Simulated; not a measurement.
# The self-interstitial C_i (10-fold void) in C (Fd-3m) at charge −1

Wanted: the geometry of C_i (10-fold void) at charge −1 in C (Fd-3m), and the states that it brings. We take a cell of 128 host atoms with 1 C put in.

Calculated with an electronic-structure code; plane-wave PAW DFT, PBEsol; relaxation and single points of a defect supercell at fixed charge in a uniform background.

## (1) The starting structure

The cell holds 129 atoms: 129 C. Its edges and angles: a = 10.052 Å, b = 10.052 Å, c = 10.052 Å, α = 60.0°, β = 60.0°, γ = 60.0°. It derives from C (space group Fd-3m). Nearest the centre at fractional (0.188, 0.688, 0.688): C129 at 0.00 Å, C63 at 1.54 Å, C31 at 1.54 Å, C61 at 1.54 Å, C55 at 1.54 Å, C56 at 1.78 Å, C62 at 1.78 Å, C32 at 1.78 Å. The cell carries charge −1.

The host's dielectric constants go in as inputs: 5.87 for the electrons alone, 5.87 with the ions, from a response run on this crystal (DFPT, PBEsol) at that run's own cell.

The cell's shortest repeat is 10.1 Å.

Spin is on, and the cell's moment is fixed at 1 μB.

## (2) Geometry, PBEsol

Random displacements of about 0.05 Å break the site symmetry at the start, so that the relaxation can reach a distorted minimum if there is one. Forces are taken at one point at (¼, ¼, ¼). The cell holds 1 electron more than the neutral one, with a uniform background that keeps it neutral on the whole. The electron count is odd, so at least one spin is unpaired; this run locks the moment at 1 μB.

Input file qm1_M1.relax/input.yaml:

```yaml
crystal:
  lattice:
    - [0.0, 7.107606, 7.107606]
    - [7.107606, 0.0, 7.107606]
    - [7.107606, 7.107606, 0.0]
  atoms:
    - { symbol: C, position: [0.0, 0.0, 0.0] }
    - { symbol: C, position: [0.0625, 0.0625, 0.0625] }
[... 2 atom lines left out ...]
    - { symbol: C, position: [0.0, 0.0, 0.5] }
    - { symbol: C, position: [0.0625, 0.0625, 0.5625] }
    - { symbol: C, position: [0.0, 0.0, 0.75] }
[... 9 atom lines left out ...]
    - { symbol: C, position: [0.0, 0.5, 0.0] }
    - { symbol: C, position: [0.0625, 0.5625, 0.0625] }
[... 3 atom lines left out ...]
    - { symbol: C, position: [0.0625, 0.5625, 0.5625] }
    - { symbol: C, position: [0.0, 0.5, 0.75] }
    - { symbol: C, position: [0.0625, 0.5625, 0.8125] }
    - { symbol: C, position: [0.0, 0.75, 0.0] }
[... 3 atom lines left out ...]
    - { symbol: C, position: [0.0, 0.75, 0.5] }
    - { symbol: C, position: [0.0625, 0.8125, 0.5625] }
    - { symbol: C, position: [0.0, 0.75, 0.75] }
    - { symbol: C, position: [0.0625, 0.8125, 0.8125] }
[... 2 atom lines left out ...]
    - { symbol: C, position: [0.25, 0.0, 0.25] }
[... 1 atom line left out ...]
    - { symbol: C, position: [0.25, 0.0, 0.5] }
[... 1 atom line left out ...]
    - { symbol: C, position: [0.25, 0.0, 0.75] }
[... 1 atom line left out ...]
    - { symbol: C, position: [0.25, 0.25, 0.0] }
[... 5 atom lines left out ...]
    - { symbol: C, position: [0.25, 0.25, 0.75] }
    - { symbol: C, position: [0.3125, 0.3125, 0.8125] }
    - { symbol: C, position: [0.25, 0.5, 0.0] }
    - { symbol: C, position: [0.3125, 0.5625, 0.0625] }
[... 2 atom lines left out ...]
    - { symbol: C, position: [0.25, 0.5, 0.5] }
    - { symbol: C, position: [0.3125, 0.5625, 0.5625] }
    - { symbol: C, position: [0.25, 0.5, 0.75] }
    - { symbol: C, position: [0.3125, 0.5625, 0.8125] }
    - { symbol: C, position: [0.25, 0.75, 0.0] }
[... 1 atom line left out ...]
    - { symbol: C, position: [0.25, 0.75, 0.25] }
    - { symbol: C, position: [0.3125, 0.8125, 0.3125] }
    - { symbol: C, position: [0.25, 0.75, 0.5] }
    - { symbol: C, position: [0.3125, 0.8125, 0.5625] }
    - { symbol: C, position: [0.25, 0.75, 0.75] }
    - { symbol: C, position: [0.3125, 0.8125, 0.8125] }
[... 14 atom lines left out ...]
    - { symbol: C, position: [0.5, 0.25, 0.75] }
[... 5 atom lines left out ...]
    - { symbol: C, position: [0.5, 0.5, 0.5] }
    - { symbol: C, position: [0.5625, 0.5625, 0.5625] }
    - { symbol: C, position: [0.5, 0.5, 0.75] }
[... 3 atom lines left out ...]
    - { symbol: C, position: [0.5, 0.75, 0.25] }
[... 1 atom line left out ...]
    - { symbol: C, position: [0.5, 0.75, 0.5] }
[... 1 atom line left out ...]
    - { symbol: C, position: [0.5, 0.75, 0.75] }
[... 7 atom lines left out ...]
    - { symbol: C, position: [0.75, 0.0, 0.75] }
[... 10 atom lines left out ...]
    - { symbol: C, position: [0.8125, 0.5625, 0.0625] }
[... 6 atom lines left out ...]
    - { symbol: C, position: [0.75, 0.75, 0.0] }
[... 5 atom lines left out ...]
    - { symbol: C, position: [0.75, 0.75, 0.75] }
    - { symbol: C, position: [0.8125, 0.8125, 0.8125] }
    - { symbol: C, position: [0.1875, 0.6875, 0.6875] }
  host:
    repeats: [4, 4, 4]
    atoms:
      - { symbol: C, position: [0.0, 0.0, 0.0] }
      - { symbol: C, position: [0.25, 0.25, 0.25] }
total_charge: -1
basis:
  ecutwfc: 420
  xc_grid: 2
hamiltonian:
  xc: pbesol
kpoints:
  mp_grid: { grid: [1, 1, 1], shift: [0.25, 0.25, 0.25] }
magnetization:
  spin_polarized: true
  initial_magnetization: 1
  spin_locking: { lock_magnetization: hard }
scf:
  occupations: { method: fixed }
  max_iter: 80
output:
  forces: true
  charged_corrections:
    epsilon: 5.87
    static_epsilon: 5.87
    defect_position: [0.1875, 0.6875, 0.6875]
relax:
  f_tol: 0.02
  max_steps: 80
  random_displacement: { amplitude: 0.05, seed: 6620 }
checkpoint:
  write: "../qm1_M1.relax.run"
  compress: false
  write_wavefunctions: true
  write_every: 100000
```

Command:

```sh
$ dft run input.yaml --threads 8 --pin off --max-ram 22609MiB --backend cpu --events-out ev --progress --plain --runs-dir out
```

Numbers of over 12 decimals in the logs are rounded to 6 here.

What it wrote:

```text
[... repeated set-up lines and file paths are left out, and long positions are rounded to six places ...]
Engine: dft, aarch64-unknown-linux-gnu
Pseudopotentials: kind: paw
Pseudopotential: C, paw, valence charge 4, recommended cutoff 420 eV (normal), C.paw
Functional definition: PBEsol
  exchange = pbesol_x
  correlation = pbesol_c
Crystal: 129 atoms, lattice volume = 718.125 Å³
Basis set: ecut = 420 eV, 14163 PW (Γ), exchange–correlation on 144×144×144 points (8 copies of the dense FFT grid, shifted against one another)
Bands: 388, of which v1, the nominal top of the filled ones, is band 259 counted from 1 (258 counted from 0)
Symmetry: 1 space group operations
k-points: 1
Non-local potential: C, projectors of the file, l = 0: 2, l = 1: 2, l = 2: 1
PAW form: soft (Blöchl's): semilocal exchange-correlation on the pseudo side does not see the compensation charge
PAW frozen core: C, regenerated for the run's functional, and the local potential with it (the file was generated under x = pbe(κ = 0.804, μ = 0.219515), c = pbe(β = 0.066725))
PAW one-centre angular grid: C, 110 points (default); XC on 64 Gauss nodes
Initial density: superposition of atomic densities (chi_scale 0.1, normalization cell)
Starting moments: Σ|m| = 1 μB on 129 of 129 sites
Initial wavefunctions: pseudopotential atomic-orbital guess
Functional: x = pbesol(κ = 0.804, μ = 0.123457), c = pbesol(β = 0.046)
SCF iter   1: F=—  HF=-31803.207640 eV  |F-HF|=—  |Δ(HF+E_count)|=         —  Δρ=7.17e-2 (↑7.17e-2 ↓7.11e-2)  dr2=1.04e2  dr2_m=1.38e-1  M=1.000 μB ∫|m|=1.002 μB  β_m=0.30  ethr=3.10e-3  ⟨swp⟩=5.0  Hψ=2628  notcnv=0  defer=246
preconditioner: auto → Resta (q_TF=auto, 2.583 Å⁻¹)  ε∞=4.3  [insulator: Δε(μ)=0.189 eV  Ē_g=17.244 eV  n_scr=180 (ndim 8)  ℏωp=31.5 eV  f_vac=0.000  ε∞_Penn≈4.3]
spin=Collinear: Resta preconditioning applied to the charge; magnetization (m = ρ↑ − ρ↓) channel mixes plain (no charge-response kernel on spin).
SCF iter   2: F=—  HF=-31787.357049 eV  |F-HF|=—  |Δ(HF+E_count)|=    1.59e1  Δρ=5.17e-2 (↑5.17e-2 ↓5.15e-2)  dr2=5.47e1  dr2_m=5.96e-2  M=1.000 μB ∫|m|=1.009 μB  β_m=0.65  ethr=3.10e-3  ⟨swp⟩=3.0  Hψ=1298  notcnv=0  defer=248
SCF iter   3: F=—  HF=-31768.277131 eV  |F-HF|=—  |Δ(HF+E_count)|=    1.91e1  Δρ=5.49e-3 (↑5.49e-3 ↓4.65e-3)  dr2=7.26e-1  dr2_m=7.09e-3  M=1.000 μB ∫|m|=1.086 μB  β_m=0.63  ethr=3.10e-3  ⟨swp⟩=2.5  Hψ=1062  notcnv=0  defer=254
SCF iter   4: F=—  HF=-31768.302010 eV  |F-HF|=—  |Δ(HF+E_count)|=   2.49e-2  Δρ=2.60e-3 (↑2.60e-3 ↓2.56e-3)  dr2=1.15e-1  dr2_m=5.96e-4  M=1.000 μB ∫|m|=1.090 μB  β_m=0.76  ethr=1.40e-4  ⟨swp⟩=3.0  Hψ=1317  notcnv=0  defer=255
SCF iter   5: F=—  HF=-31768.362608 eV  |F-HF|=—  |Δ(HF+E_count)|=   6.06e-2  Δρ=1.42e-3 (↑1.42e-3 ↓1.24e-3)  dr2=4.63e-2  dr2_m=3.55e-4  M=1.000 μB ∫|m|=1.102 μB  β_m=0.68  ethr=2.23e-5  ⟨swp⟩=3.0  Hψ=1060  notcnv=0  defer=255
SCF iter   6: F=—  HF=-31768.364135 eV  |F-HF|=—  |Δ(HF+E_count)|=   1.53e-3  Δρ=3.58e-4 (↑3.58e-4 ↓3.09e-4)  dr2=4.36e-3  dr2_m=4.02e-5  M=1.000 μB ∫|m|=1.102 μB  β_m=0.62  ethr=8.96e-6  ⟨swp⟩=4.0  Hψ=1148  notcnv=0  defer=255
SCF iter   7: F=—  HF=-31768.363255 eV  |F-HF|=—  |Δ(HF+E_count)|=   8.79e-4  Δρ=9.93e-5 (↑9.93e-5 ↓8.99e-5)  dr2=1.14e-4  dr2_m=1.64e-5  M=1.000 μB ∫|m|=1.103 μB  β_m=0.65  ethr=8.43e-7  ⟨swp⟩=2.0  Hψ=784  notcnv=0  defer=253
SCF iter   8: F=—  HF=-31768.363328 eV  |F-HF|=—  |Δ(HF+E_count)|=   7.26e-5  Δρ=5.23e-5 (↑4.38e-5 ↓5.23e-5)  dr2=1.31e-5  dr2_m=8.57e-6  M=1.000 μB ∫|m|=1.104 μB  β_m=0.80  ethr=2.21e-8  ⟨swp⟩=2.0  Hψ=1047  notcnv=0  defer=253
SCF iter   9: F=—  HF=-31768.363355 eV  |F-HF|=—  |Δ(HF+E_count)|=   2.66e-5  Δρ=4.82e-5 (↑4.82e-5 ↓3.36e-5)  dr2=5.59e-6  dr2_m=9.95e-6  M=1.000 μB ∫|m|=1.106 μB  β_m=0.90  ethr=1.93e-9  ⟨swp⟩=4.0  Hψ=1823  notcnv=0
SCF iter  10: F=—  HF=-31768.363375 eV  |F-HF|=—  |Δ(HF+E_count)|=   2.03e-5  Δρ=6.12e-5 (↑6.12e-5 ↓4.34e-5)  dr2=2.99e-6  dr2_m=1.78e-5  M=1.000 μB ∫|m|=1.109 μB  β_m=0.95  ethr=1.08e-9  ⟨swp⟩=4.0  Hψ=1823  notcnv=0
SCF iter  11: F=-31768.364111 eV  HF=-31768.363925 eV  |F-HF|=1.86e-4  |Δ(HF+E_count)|=   5.50e-4  Δρ=2.35e-4 (↑2.35e-4 ↓1.73e-4)  dr2=5.89e-5  dr2_m=2.62e-4  M=1.000 μB ∫|m|=1.166 μB  β_m=0.98  ethr=5.79e-10  ⟨swp⟩=5.5  Hψ=2344  notcnv=0  recentre
SCF iter  12: F=-31768.363788 eV  HF=-31768.363667 eV  |F-HF|=1.21e-4  |Δ(HF+E_count)|=   2.58e-4  Δρ=1.64e-4 (↑1.64e-4 ↓1.31e-4)  dr2=5.84e-6  dr2_m=1.43e-4  M=1.000 μB ∫|m|=1.142 μB  β_m=0.61  ethr=5.79e-10  ⟨swp⟩=1.0  Hψ=2353  notcnv=0
SCF iter  13: F=-31768.365069 eV  HF=-31768.364727 eV  |F-HF|=3.42e-4  |Δ(HF+E_count)|=   1.06e-3  Δρ=3.47e-4 (↑3.47e-4 ↓2.38e-4)  dr2=1.66e-4  dr2_m=5.36e-4  M=1.000 μB ∫|m|=1.222 μB  β_m=0.64  ethr=5.79e-10  ⟨swp⟩=5.5  Hψ=2389  notcnv=0
SCF iter  14: F=-31768.367124 eV  HF=-31768.368061 eV  |F-HF|=9.37e-4  |Δ(HF+E_count)|=   3.33e-3  Δρ=6.51e-4 (↑6.51e-4 ↓3.49e-4)  dr2=2.49e-3  dr2_m=1.14e-3  M=1.000 μB ∫|m|=1.393 μB  β_m=0.94  ethr=5.79e-10  ⟨swp⟩=6.0  Hψ=2096  notcnv=0  defer=255
SCF iter  15: F=-31768.355703 eV  HF=-31768.372600 eV  |F-HF|=1.69e-2  |Δ(HF+E_count)|=   4.54e-3  Δρ=1.23e-3 (↑1.23e-3 ↓6.91e-4)  dr2=2.26e-2  dr2_m=5.45e-4  M=1.000 μB ∫|m|=1.668 μB  β_m=0.57  ethr=5.79e-10  ⟨swp⟩=6.5  Hψ=2611  notcnv=0  defer=255  recentre
SCF iter  16: F=-31768.349694 eV  HF=-31768.374204 eV  |F-HF|=2.45e-2  |Δ(HF+E_count)|=   1.60e-3  Δρ=1.51e-3 (↑1.51e-3 ↓8.15e-4)  dr2=3.29e-2  dr2_m=8.77e-4  M=1.000 μB ∫|m|=1.683 μB  β_m=0.68  ethr=5.79e-10  ⟨swp⟩=4.0  Hψ=1695  notcnv=0  defer=255  recentre
SCF iter  17: F=-31768.367013 eV  HF=-31768.369821 eV  |F-HF|=2.81e-3  |Δ(HF+E_count)|=   4.38e-3  Δρ=5.54e-4 (↑5.54e-4 ↓3.56e-4)  dr2=4.05e-3  dr2_m=1.75e-4  M=1.000 μB ∫|m|=1.617 μB  β_m=0.82  ethr=5.79e-10  ⟨swp⟩=5.0  Hψ=1892  notcnv=0  defer=255
SCF iter  18: F=-31768.366711 eV  HF=-31768.367110 eV  |F-HF|=3.99e-4  |Δ(HF+E_count)|=   2.71e-3  Δρ=6.02e-4 (↑6.02e-4 ↓4.36e-4)  dr2=2.05e-3  dr2_m=1.20e-3  M=1.000 μB ∫|m|=1.669 μB  β_m=0.82  ethr=5.79e-10  ⟨swp⟩=5.0  Hψ=2078  notcnv=0  defer=255  recentre
SCF iter  19: F=-31768.369578 eV  HF=-31768.369563 eV  |F-HF|=1.45e-5  |Δ(HF+E_count)|=   2.45e-3  Δρ=1.71e-4 (↑1.71e-4 ↓1.35e-4)  dr2=1.22e-4  dr2_m=1.24e-4  M=1.000 μB ∫|m|=1.492 μB  β_m=0.91  ethr=5.79e-10  ⟨swp⟩=6.0  Hψ=2480  notcnv=0  defer=255
SCF iter  20: F=-31768.369763 eV  HF=-31768.369767 eV  |F-HF|=4.46e-6  |Δ(HF+E_count)|=   2.04e-4  Δρ=3.10e-5 (↑3.10e-5 ↓2.09e-5)  dr2=8.46e-6  dr2_m=2.63e-6  M=1.000 μB ∫|m|=1.531 μB  β_m=0.87  ethr=5.79e-10  ⟨swp⟩=4.5  Hψ=1787  notcnv=0  defer=255
[...]
relax step  11: F+E_penalty+E_count = -31786.32691130 eV  Δ(F+E_penalty+E_count) = -1.035e-2 eV  max|allowed force component| = 3.712e-1 eV/Å  Δτ_max = 0.0245 Å  (4 SCF iters, dr2 threshold 1.00e-4 eV, accepted)
relax step  12: F+E_penalty+E_count = -31786.26287714 eV  Δ(F+E_penalty+E_count) = +6.403e-2 eV  max|allowed force component| = 6.834e-1 eV/Å  Δτ_max = 0.1117 Å  (7 SCF iters, dr2 threshold 4.17e-5 eV, rejected (line search))
relax step  13: F+E_penalty+E_count = -31786.33575017 eV  Δ(F+E_penalty+E_count) = -8.839e-3 eV  max|allowed force component| = 1.842e-1 eV/Å  Δτ_max = 0.0535 Å  (9 SCF iters, accepted)
relax step  14: F+E_penalty+E_count = -31786.33738106 eV  Δ(F+E_penalty+E_count) = -1.631e-3 eV  max|allowed force component| = 9.995e-2 eV/Å  Δτ_max = 0.0087 Å  (6 SCF iters, dr2 threshold 8.36e-6 eV, accepted)
relax step  15: F+E_penalty+E_count = -31786.33763538 eV  Δ(F+E_penalty+E_count) = -2.543e-4 eV  max|allowed force component| = 3.271e-2 eV/Å  Δτ_max = 0.0020 Å  (5 SCF iters, dr2 threshold 2.46e-6 eV, accepted)
SCF iter   1: F=—  HF=-31786.338612 eV  |F-HF|=—  |Δ(HF+E_count)|=         —  Δρ=1.65e-4 (↑1.24e-4 ↓1.65e-4)  dr2=3.32e-4  dr2_m=4.06e-5  M=1.000 μB ∫|m|=1.127 μB  β_m=0.30  ethr=1.95e-7  ⟨swp⟩=5.0  Hψ=1471  notcnv=0  defer=255
SCF iter   2: F=—  HF=-31786.338586 eV  |F-HF|=—  |Δ(HF+E_count)|=   2.64e-5  Δρ=1.02e-4 (↑8.26e-5 ↓1.02e-4)  dr2=1.17e-4  dr2_m=1.91e-5  M=1.000 μB ∫|m|=1.127 μB  β_m=0.54  ethr=6.43e-8  ⟨swp⟩=2.0  Hψ=798  notcnv=0  defer=243
SCF iter   3: F=—  HF=-31786.338556 eV  |F-HF|=—  |Δ(HF+E_count)|=   3.01e-5  Δρ=1.72e-5 (↑1.53e-5 ↓1.72e-5)  dr2=1.37e-6  dr2_m=1.04e-6  M=1.000 μB ∫|m|=1.127 μB  β_m=0.73  ethr=2.27e-8  ⟨swp⟩=3.0  Hψ=1032  notcnv=0  defer=243
SCF iter   4: F=—  HF=-31786.337777 eV  |F-HF|=—  |Δ(HF+E_count)|=   7.79e-4  Δρ=7.43e-6 (↑3.39e-6 ↓7.43e-6)  dr2=2.36e-7  dr2_m=1.33e-7  M=1.000 μB ∫|m|=1.127 μB  β_m=0.85  ethr=1.93e-11  ⟨swp⟩=5.0  Hψ=2328  notcnv=0
iter 5 did not close the SCF: its close was put off for a magnetic moment that had not settled (scf_convergence_deferred on its scf_iter line)
SCF iter   5: F=-31786.337777 eV  HF=-31786.337777 eV  |F-HF|=8.67e-9  |Δ(HF+E_count)|=   2.15e-7  Δρ=2.78e-6 (↑1.16e-6 ↓2.78e-6)  dr2=4.25e-8  dr2_m=2.05e-8  M=1.000 μB ∫|m|=1.127 μB  β_m=0.92  ethr=1.93e-11  ⟨swp⟩=4.5  Hψ=1828  notcnv=0
iter 6 did not close the SCF: its close was put off for a magnetic moment that had not settled (scf_convergence_deferred on its scf_iter line)
SCF iter   6: F=-31786.337777 eV  HF=-31786.337777 eV  |F-HF|=2.35e-9  |Δ(HF+E_count)|=   2.21e-8  Δρ=1.04e-6 (↑5.29e-7 ↓1.04e-6)  dr2=7.43e-9  dr2_m=3.00e-9  M=1.000 μB ∫|m|=1.127 μB  β_m=0.96  ethr=8.22e-12  ⟨swp⟩=1.0  Hψ=1833  notcnv=0
SCF iter   7: F=-31786.337777 eV  HF=-31786.337777 eV  |F-HF|=8.26e-10  |Δ(HF+E_count)|=   3.56e-9  Δρ=2.50e-7 (↑1.76e-7 ↓2.50e-7)  dr2=1.19e-9  dr2_m=1.10e-10  M=1.000 μB ∫|m|=1.127 μB  ethr=1.44e-12  ⟨swp⟩=1.0  Hψ=1837  notcnv=0
SCF 16 converged in 7 iterations: F = -31786.337777 eV  dr2 = 1.19e-9
relax step  16: F+E_penalty+E_count = -31786.33777714 eV  Δ(F+E_penalty+E_count) = -1.418e-4 eV  max|allowed force component| = 2.000e-2 eV/Å  Δτ_max = 0.0037 Å  (7 SCF iters, accepted)
NSCF: frozen V_eff on 1 k-points
the band table was solved once a step of the walk had ended and its energy, with any forces and stress, was formed, with the checks that follow a solve (3609 applications of the Hamiltonian). They found nothing against the state; [...]
SCF converged after 7 iterations
Stability checked in part: among states of this total moment the steps that led to this state did not find it unstable. No probe was made; neither looks for a lower state of another moment (fixed_total_moment; see scf.lower_state_search)
Magnetization: 1.0000 μB (259.0000 up, 258.0000 down)
Absolute magnetization: 1.1278 μB (∫|ρ↑−ρ↓|, with the PAW one-centre terms)
Spin contamination: 0.0048 ħ² per cell (⟨S²⟩ above its minimum at these occupations)
Per-site moments (μB) at R_I (Å): [(-7.588928478105863e-5, 0.633671), (-2.1096805339932426e-5, 0.633692), (-5.738969663687919e-5, 0.633922), [... 126 left out ...]
Free energy (F): -31786.337777 eV
Harris-Foulkes:  -31786.337777 eV  (|F-HF|=8.26e-10)
Internal energy: -31786.337777 eV  (E = F + TS)
E sigma→0 (E₀):  -31786.337777 eV
Fermi energy:    16.388574 (↑ 16.189139, ↓ 16.388574) eV
--- Per-component energies (eV) ---
  E_band       = 2357.425574
  E_kinetic    = 12003.968937
  E_local      = -7848.421465  (includes V_loc(G=0)·N_el)
  E_nonlocal   = 3465.598620
  E_hartree    = 1720.123942
  E_xc         = -6274.870709
  E_vxc        = -7815.479904  (∫ρ·V_xc dr)
  E_paw        = -12308.956155  (= ΣΔE_a)
  E_vpaw       = -888.489433  (= ΣTr[D̂ρ^β])
  E_aug_tail   = 0.001130  (compensation charges beyond the density's cutoff)
  E_ewald      = -22546.504041
  E_core_change = 2.721965  (= ΣΔE_core)
  E_smearing   = -0.000000  (= −TS)
  E_closure    = -0.000000  (closes the sum)
  E_deformation_potential = -21.972490  (in the stress; not in F)
  Σ components = -31786.337777   (vs F -31786.337777, Δ=0.00e0)
--- Forces (eV/Å), atoms counted from 1 ---
  atom   1  C     -0.00003519     0.00000875    -0.00026850
  atom   2  C      0.00030689    -0.00033175    -0.00003796
  [... 21 atoms left out ...]
  atom  24  C     -0.00099934     0.00203545     0.00060179
  [... 5 atoms left out ...]
  atom  30  C      0.00026098    -0.00277617    -0.00165707
  atom  31  C      0.00199741     0.00267915     0.00288731
  atom  32  C      0.00160357     0.00084395    -0.00184930
  [... 22 atoms left out ...]
  atom  55  C      0.00293326    -0.00309565     0.00120758
  atom  56  C      0.00140162    -0.00014070    -0.00044409
  [... 4 atoms left out ...]
  atom  61  C     -0.00450977    -0.01010296     0.00754858
  atom  62  C      0.00691895    -0.00982239     0.01333878
  atom  63  C      0.00544718    -0.00953149     0.00191766
  [... 65 atoms left out ...]
  atom 129  C     -0.01272032     0.01999949    -0.01876712
  max |Σ_I F_I| component: 2.19e-5 eV/Å
--- Charged-cell corrections in eV (Makov–Payne, q = -1.000 e, ε = 5.870) ---
  F (periodic)     = -31786.337777  (uncorrected; the corrections below are reported, never added to it)
  E_corr1          = +0.395600  (monopole, q²α_M/2εL)
  F Makov-Payne    = -31785.942177  (F + E_corr1; no measured alignment; for a localised charge, not one spread in a band: unchecked)
  no potential alignment in this run, which stands beside a crystal: run the host's input off dft write-host-input, and read the two finished runs by dft place-levels (neither reads a slab, a wire or a sheet, whose cell leaves a vacuum)
--- Band table (eV) ---
  k-point 0 ↑: bands = ["-8.0705", "-7.2049", "-6.6791", "-6.6216", [... 380 left out ...] "24.5163", "24.5285", "24.5597", "24.5757"]
  k-point 0 ↓: bands = ["-8.0572", "-7.1904", "-6.6644", "-6.6069", [... 380 left out ...] "24.5242", "24.5340", "24.5651", "24.5815"]
--- Relaxed structure (16 steps of the walk, 15 accepted, 0 SCFs on fresh bases) ---
  F+E_penalty+E_count = -31786.33777714 eV   max|allowed force component| = 2.000e-2 eV/Å
  atoms:
    - { symbol: C, position: [-0.000964, -0.000986, 0.001627] }
    - { symbol: C, position: [0.061842, 0.062207, 0.062803] }
    [... 21 atoms left out ...]
    - { symbol: C, position: [0.062840, 0.562935, 0.813127] }
    [... 5 atoms left out ...]
    - { symbol: C, position: [0.063715, 0.812868, 0.558749] }
    - { symbol: C, position: [0.003530, 0.749016, 0.750524] }
    - { symbol: C, position: [0.051948, 0.809309, 0.832071] }
    [... 22 atoms left out ...]
    - { symbol: C, position: [0.249005, 0.503816, 0.750455] }
    - { symbol: C, position: [0.309574, 0.551893, 0.832010] }
    [... 4 atoms left out ...]
    - { symbol: C, position: [0.253377, 0.753285, 0.481121] }
    - { symbol: C, position: [0.330485, 0.830450, 0.512540] }
    - { symbol: C, position: [0.234463, 0.733785, 0.802801] }
    [... 65 atoms left out ...]
    - { symbol: C, position: [0.247719, 0.751500, 0.658365] }
```

Elapsed: 6.4 min, on 8 threads of Arm Neoverse V2, shared host; peak memory 3.4 GiB.

Relaxation path:

```tsv
step	energy less that of the first step (eV)	largest force component (eV/Å)
1	0.0000	7.3128
2	-7.6204	5.0987
3	-9.8414	6.8243
4	-11.9825	6.2635
5	-14.0087	6.8171
6	-17.0706	3.6984
7	-17.6139	2.0091
8	-17.8340	0.9094
9	-17.8421	1.1781
10	-17.9468	0.6743
11	-17.9571	0.3712
12	-17.8931	0.6834
13	-17.9660	0.1842
14	-17.9676	0.1000
15	-17.9679	0.0327
16	-17.9680	0.0200
```

Relaxation step 12 was tried and not accepted.

The atoms that moved most (Å, from the sites as typed, ahead of the random displacement, the mean shift of all atoms taken out):

```tsv
atom	dx	dy	dz	length
C129	0.247	0.220	0.885	0.944
C63	0.259	0.264	-0.224	0.432
C62	-0.229	-0.228	0.257	0.413
C61	-0.112	-0.111	0.049	0.165
C32	0.115	0.063	-0.096	0.163
C56	0.062	0.117	-0.094	0.162
C60	-0.088	-0.087	0.020	0.125
C25	0.072	0.020	-0.076	0.107
```

The largest force component ends at 0.0200 eV/Å, within the tolerance of 0.02 eV/Å. The energy fell by 17.97 eV, counted from the randomly displaced start.

Neighbours of C129 at the end:

```tsv
atom	distance (Å)
C63	1.315
C62	1.322
C61	1.745
C32	1.922
C56	1.948
C31	2.156
C55	2.175
C30	2.213
C54	2.233
```

Among the bonds that opened: C62–C63 1.54 to 2.38 Å.

Among the atoms that came to bonding distance: C62–C129 1.32 Å (from 1.78).

[end of part 1 of 2]

[Logs are printed without paths, hosts, clocks, repeated set-up lines and the standing remarks that a program may print on its own settings, such as how far it seeks lower states.]

[Hosts, paths, dates, database ids (printed as entryN), source tags and the programs' standing remarks are cut or masked in the printed files.]

[A defect's name tells the site on which it was built; relaxed atoms can leave that site.]

[For some hosts the program warned that the k-mesh of the response run may be too coarse for force constants and the static dielectric constant; such warnings are not shown here.]
